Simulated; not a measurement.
**Sensitivity of the G0W0 gap of CsPbCl3 (Pm-3m)**

A base run on CsPbCl3 (Pm-3m), then changed inputs.

Calculated with an electronic-structure code; G0W0 on PBE, plane waves, PAW; PAW set soft_1.

Report form: the programs' logs are mostly left out.

## Step 1: The structure

It takes space group Pm-3m (No. 221, cubic). The conventional cell has a = 5.605 Å, b = 5.605 Å, c = 5.605 Å, α = 90.00°, β = 90.00°, γ = 90.00°. Nearest to Cs lie 12 Cl at 3.96 Å. Nearest to Pb lie 6 Cl at 2.80 Å. Nearest to Cl lie 2 Pb at 2.80 Å and 4 Cs at 3.96 Å. Farther neighbours and most contacts between anions are not listed.

The cell and positions come from the Crystallography Open Database and are kept as given unless a step says otherwise. Spin-orbit coupling is left out unless a step names it.

## Step 2: The base run: 2×2×2 mesh, 399 empty bands, screening to 100 eV, PAW set soft_1 files

Now the one-shot GW correction: screening in the RPA, then the self-energy of the levels asked for. This step takes PAW set soft_1 files.

Contents of input.yaml:

```yaml
crystal:
  lattice:
    - [5.605, 0.0, 0.0]
    - [0.0, 5.605, 0.0]
    - [0.0, 0.0, 5.605]
  atoms:
    - { symbol: Cs, position: [0.0, 0.0, 0.0] }
    - { symbol: Pb, position: [0.5, 0.5, 0.5] }
    - { symbol: Cl, position: [0.5, 0.5, 0.0] }
    - { symbol: Cl, position: [0.0, 0.5, 0.5] }
    - { symbol: Cl, position: [0.5, 0.0, 0.5] }
kpoints:
  mp_grid: { grid: [2, 2, 2] }
hamiltonian:
  xc: pbe
  pseudopotentials: { kind: paw, paw: { folder: soft_1 } }
scf:
  occupations: { method: fixed }
gw:
  n_empty_bands: 399
  ecut_chi: 100
  qp_bands: [v2, c2]
  qp_kpoints: band_edges
  screening: { model: contour_deformation }
```

Started as:

```console
> dft run input.yaml --threads 2 --pin off --max-ram 92160MiB --backend cuda --events-out ev --progress --plain --runs-dir out --devices 1 --max-vram 13GiB
```

Run time: 6.3 s. Hardware: 1 × NVIDIA H100 80GB HBM3 (shared by 6 runs) with 2 threads of AMD EPYC 7R13 (Zen 3), shared host; peak memory 1.3 GiB; 5.7 s of CPU time.

Numbers from this step:

- bands summed: 421
- RPA ε∞ on this mesh (eigenvalues): 7.609, 7.609, 7.609
- plane waves in the screening matrix: 389
- q-points in the mesh: 8
- G0W0 gap on the mesh: 2.958 eV
- k of the valence top: -0.5, -0.5, -0.5
- k of the conduction bottom: -0.5, -0.5, -0.5
- starting gap on the mesh: 1.883 eV
- Z at the valence top: 0.7528
- Z at the conduction bottom: 0.7787
- least direct G0W0 gap on the computed points: 2.958 eV

The gap on the mesh goes from 1.88 eV to 2.96 eV, a correction of +1.08 eV. Between the two edge states, bare exchange in place of the xc potential would open the gap by 6.49 eV, and correlation takes back 5.41 eV.

## Step 3: Variant: potentials

Other atomic data (norm-conserving) test the pseudisation: the cutoff goes from 420 to 850 eV, with the same valence electrons.

This step: G0W0 on PBE, plane waves, norm-conserving pseudopotentials.

input.yaml: that of step 2 with these lines changed.

```diff
@@ -15,3 +15,3 @@
   xc: pbe
-  pseudopotentials: { kind: paw, paw: { folder: soft_1 } }
+  pseudopotentials: { kind: nc }
 scf:
```

Wall time 9.6 s (1 × NVIDIA H100 80GB HBM3 (shared by 6 runs) with 2 threads); peak memory 1.6 GiB; 14 s of CPU time.

The G0W0 gap on the mesh is 2.943 eV.

Against the base:

```tsv
setting	base	variant
files	PAW set soft_1	norm-conserving
```

```tsv
quantity	variant	base
starting gap on the mesh	1.876	1.883
G0W0 gap on the mesh	2.943	2.958
least direct G0W0 gap on the computed points	2.943	2.958
Z at the valence top	0.753	0.753
Z at the conduction bottom	0.778	0.779
```

## Step 4: Variant: potentials

This step: G0W0 on PBE, plane waves, PAW.

input.yaml: that of step 3 with these lines changed.

```diff
@@ -15,3 +15,3 @@
   xc: pbe
-  pseudopotentials: { kind: nc }
+  pseudopotentials: { kind: paw, source: dft }
 scf:
```

Run time: 8.9 s. Hardware: 1 × NVIDIA H100 80GB HBM3 (shared by 6 runs) with 2 threads; peak memory 1.5 GiB; 12 s of CPU time.

The G0W0 gap on the mesh is 2.911 eV.

Against the base:

```tsv
setting	base	variant
files	PAW set soft_1	hard PAW
```

```tsv
quantity	variant	base
starting gap on the mesh	1.879	1.883
G0W0 gap on the mesh	2.911	2.958
least direct G0W0 gap on the computed points	2.911	2.958
Z at the valence top	0.753	0.753
Z at the conduction bottom	0.778	0.779
```

## Step 5: Variant: frequency model

A plasmon pole stands in for the full frequency dependence of the screening; this run shows what that costs in accuracy.

This step: G0W0 on PBE, plane waves, PAW; PAW set soft_1.

input.yaml: that of step 4 with these lines changed.

```diff
@@ -15,3 +15,3 @@
   xc: pbe
-  pseudopotentials: { kind: paw, source: dft }
+  pseudopotentials: { kind: paw, paw: { folder: soft_1 } }
 scf:
@@ -23,2 +23,2 @@
   qp_kpoints: band_edges
-  screening: { model: contour_deformation }
+  screening: { model: godby_needs }
```

It took 9.1 s on 1 × NVIDIA H100 80GB HBM3 (shared by 6 runs) with 2 threads; peak memory 1.3 GiB.

The G0W0 gap on the mesh is 2.964 eV.

Against the base:

```tsv
setting	base	variant
frequency model	contour deformation	plasmon pole
```

```tsv
quantity	variant	base
starting gap on the mesh	1.883	1.883
G0W0 gap on the mesh	2.964	2.958
least direct G0W0 gap on the computed points	2.964	2.958
Z at the valence top	0.783	0.753
Z at the conduction bottom	0.811	0.779
```

## Step 6: What came out

```json
{"base": "2.96 eV, 6.3 s", "potentials": "2.91 eV, 8.9 s", "frequency model": "2.96 eV, 9.1 s"}
```

What this shows: Potentials: the gap moves by −0.01 eV (the plane-wave cutoff goes from 420 to 850 eV). Potentials: the gap moves by −0.05 eV (the plane-wave cutoff goes from 420 to 660 eV). Frequency model: the gap moves by +0.01 eV. All runs here use a coarse mesh and modest cutoffs; they test settings and are not final values. The 2×2×2 mesh is coarse for this cell (its supercell is 11 Å along the shortest edge). The RPA ε∞ on it, from the PBE start, is 7.61; such meshes misread the long-range screening, most where the gap is narrow. Where an edge is built on 6p states of lead, bismuth or thallium, scalar-relativistic gaps usually stand too wide, by a few tenths to over one eV. This is the ideal cubic cell; many perovskites, halides above all, are cubic only on average, and local tilts or off-centring can widen the gap. The many-body steps are scalar-relativistic: spin-orbit coupling is not in them.

[Paths, hosts, dates, memory and timing lines, banners, echoed tables and standing remarks are left out of the program output.]

[Logs are printed without paths, hosts, clocks, repeated set-up lines and the standing remarks that a program may print on its own settings, such as how far it seeks lower states.]

[Runs of the session that timed out or met a known fault of the program may be left out.]

[Cells called generated may have been cut or substituted from an entry of the Crystallography Open Database or the Materials Project.]

[Hosts, paths, dates, database ids (printed as entryN), source tags and the programs' standing remarks are cut or masked in the printed files.]
